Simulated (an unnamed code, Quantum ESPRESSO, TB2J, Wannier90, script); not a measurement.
# TB2J couplings of AlNi3 against the force theorem without a model, part 2 of 2

How far can couplings from a Wannier model of AlNi3 be trusted?

Quantum ESPRESSO, Wannier90 and TB2J, beside the unnamed code; PBE, plane waves, collinear spins.

So far. Step 2 (Collinear state): The largest moment ends at 0.23 μB, far under the largest typed one. Step 5 (A variant): The subspace is picked from the outer window, which must hold at least as many states as functions at every k-point. Its top has to go up.

## 7. Wannier90, spin down

w_dn.win is the same file as w_up.win; the overlaps are those of the other spin channel.

Launch:

```
OMP_NUM_THREADS=1 mpirun -n 2 wannier90.x w_dn > wannier90_dn.out
```

Numbers of over 12 decimals in the logs are rounded to 6 here.

Output:

```text
[excerpt: banners, tables of k-points and intermediate centres left out]
                                    SYSTEM
                                    ------
                              Lattice Vectors (Ang)
                    a_1     3.523055   0.000000   0.000000
                    a_2     0.000000   3.523055   0.000000
                    a_3     0.000000   0.000000   3.523055
                   Unit Cell Volume:      43.72785  (Ang^3)
                        Reciprocal-Space Vectors (Ang^-1)
                    b_1     1.783448   0.000000   0.000000
[...]
 All done: wannier90 exiting
```

Read from the output:

```
gauge-invariant spread : 16.13 Å²
diagonal spread        : 0 Å²
off-diagonal spread    : 13.16 Å²
total spread           : 29.29 Å²
```

Interpolated by postw90 (geninterp) along a path through the zone, the model misses the run's bands near the Fermi energy by 43 meV r.m.s. (328 meV at most).

## 8. Couplings by TB2J, mesh 5×5×5

TB2J builds Green's functions from the two spin models and rotates the on-site exchange splitting of each magnetic atom.

Launch:

```
OMP_NUM_THREADS=1 wann2J.py --posfile POSCAR --efermi 16.7408 --kmesh 5 5 5 --elements Ni --prefix_up w_up --prefix_down w_dn --emin -11.4 --nz 60 --rcut 8 --np 1 --output_path TB2J_results > tb2j.out
```

Output:

```text
TB2J version 0.9.22
Copyright (C) 2018-2026  TB2J group.
This software is distributed with the 2-Clause BSD License, without any warranty. For more details, see the LICENSE file delivered with this software.
Reading atomic structure from file ./POSCAR.
Reading Wannier90 hamiltonian: spin up.
Reading Wannier90 hamiltonian: spin down.
Starting to calculate exchange.
Using CPU for calculation.
starting to prepare eigenvalues and eigenvectors for 125 k-points...
Finished preparing eigenvalues and eigenvectors.
starting to prepare eigenvalues and eigenvectors for 125 k-points...
Finished preparing eigenvalues and eigenvectors.
A gap is found at -10.717017, set emin to it.
Green's function Calculation started.
All calculation finished. The results are in TB2J_results directory.
```

exchange.out, its first lines:

```text
==========================================================================================
Information:
Exchange parameters generated by TB2J 0.9.22
 Input from collinear Wannier90 data.
 Tight binding data from ./.
 Prefix of wannier function files:w_up and w_dn.
Warning: Please check if the noise level of Wannier function Hamiltonian to make sure it is much smaller than the exchange values.

Wannier90 WS interpolation: global ndegen Wigner-Seitz weights (scheme 1).

==========================================================================================
Cell (Angstrom):
3.52305473  0.00000000  0.00000000
0.00000000  3.52305473  0.00000000
0.00000000  0.00000000  3.52305473

==========================================================================================
Atoms:
(Note: charge and magmoms only count the wannier functions.)
Atom number        x             y             z       w_charge  w_magmom
Al1             0.00000000    0.00000000    0.00000000    1.4876   -0.0220
Ni1             0.00000000    1.76152736    1.76152736   10.4671    0.2025
Ni2             1.76152736    0.00000000    1.76152736   10.4671    0.2025
Ni3             1.76152736    1.76152736    0.00000000   10.4671    0.2024
Total                                                    32.8889    0.5853

==========================================================================================
Orbitals used in decomposition:
The name of the orbitals for the decomposition:
Ni1 : ['orb_1', 'orb_2', 'orb_3', 'orb_4', 'orb_5', 'orb_6', 'orb_7', 'orb_8', 'orb_9']
Ni2 : ['orb_1', 'orb_2', 'orb_3', 'orb_4', 'orb_5', 'orb_6', 'orb_7', 'orb_8', 'orb_9']
Ni3 : ['orb_1', 'orb_2', 'orb_3', 'orb_4', 'orb_5', 'orb_6', 'orb_7', 'orb_8', 'orb_9']

==========================================================================================
Exchange:
    i      j          R        J_iso(meV)          vector          distance(A)
----------------------------------------------------------------------------------------
   Ni1   Ni2   ( -1,   0,   0)  0.6479   (-1.762, -1.762,  0.000)  2.491
J_iso:  0.6479
Combined J tensor (meV) [J = Jiso*I + DMI_antisymmetric + Jani_symmetric]:
[[0.648 0.    0.   ]
 [0.    0.648 0.   ]
 [0.    0.    0.648]]
----------------------------------------------------------------------------------------
   Ni1   Ni3   ( -1,   0,   0)  0.6479   (-1.762,  0.000, -1.762)  2.491
J_iso:  0.6479
Combined J tensor (meV) [J = Jiso*I + DMI_antisymmetric + Jani_symmetric]:
[[0.648 0.    0.   ]
 [0.    0.648 0.   ]
 [0.    0.    0.648]]
----------------------------------------------------------------------------------------
   Ni1   Ni3   ( -1,   0,   1)  0.6485   (-1.762,  0.000,  1.762)  2.491
J_iso:  0.6485
Combined J tensor (meV) [J = Jiso*I + DMI_antisymmetric + Jani_symmetric]:
[[0.648 0.    0.   ]
 [0.    0.648 0.   ]
 [0.    0.    0.648]]
----------------------------------------------------------------------------------------
   Ni1   Ni2   ( -1,   1,   0)  0.6485   (-1.762,  1.762,  0.000)  2.491
J_iso:  0.6485
```

## 9. Couplings by TB2J, mesh 7×7×7

A finer mesh tests the convergence of the sums.

Launch:

```
OMP_NUM_THREADS=1 wann2J.py --posfile POSCAR --efermi 16.7408 --kmesh 7 7 7 --elements Ni --prefix_up w_up --prefix_down w_dn --emin -11.4 --nz 60 --rcut 8 --np 1 --output_path TB2J_results > tb2j.out
```

Output:

```text
TB2J version 0.9.22
Copyright (C) 2018-2026  TB2J group.
This software is distributed with the 2-Clause BSD License, without any warranty. For more details, see the LICENSE file delivered with this software.
Reading atomic structure from file ./POSCAR.
Reading Wannier90 hamiltonian: spin up.
Reading Wannier90 hamiltonian: spin down.
Starting to calculate exchange.
Using CPU for calculation.
starting to prepare eigenvalues and eigenvectors for 343 k-points...
Finished preparing eigenvalues and eigenvectors.
starting to prepare eigenvalues and eigenvectors for 343 k-points...
Finished preparing eigenvalues and eigenvectors.
A gap is found at -10.717017, set emin to it.
Green's function Calculation started.
All calculation finished. The results are in TB2J_results directory.
```

## 10. Summary of results

- exchange couplings: none taken

**Reading.** The Wannier model misses the run's bands near the Fermi energy by more than the limits of 50 meV r.m.s. or 400 meV, so its couplings aren't taken.

[Logs and program files are shortened in this print: banners, set-up blocks, solver, clock and traceback lines can be left out without a mark of their own.]

[Logs are printed without paths, hosts, clocks, repeated set-up lines and the standing remarks that a program may print on its own settings, such as how far it seeks lower states.]

[Hosts, paths, dates, database ids (printed as entryN), source tags and the programs' standing remarks are cut or masked in the printed files.]

[Where a cell is said to come from a database of computed structures, the database is the Materials Project.]

[Lattice constants of own cells that a recipe calls measured were typed without a cited source.]

[This study's Quantum ESPRESSO runs used version 7.5.]
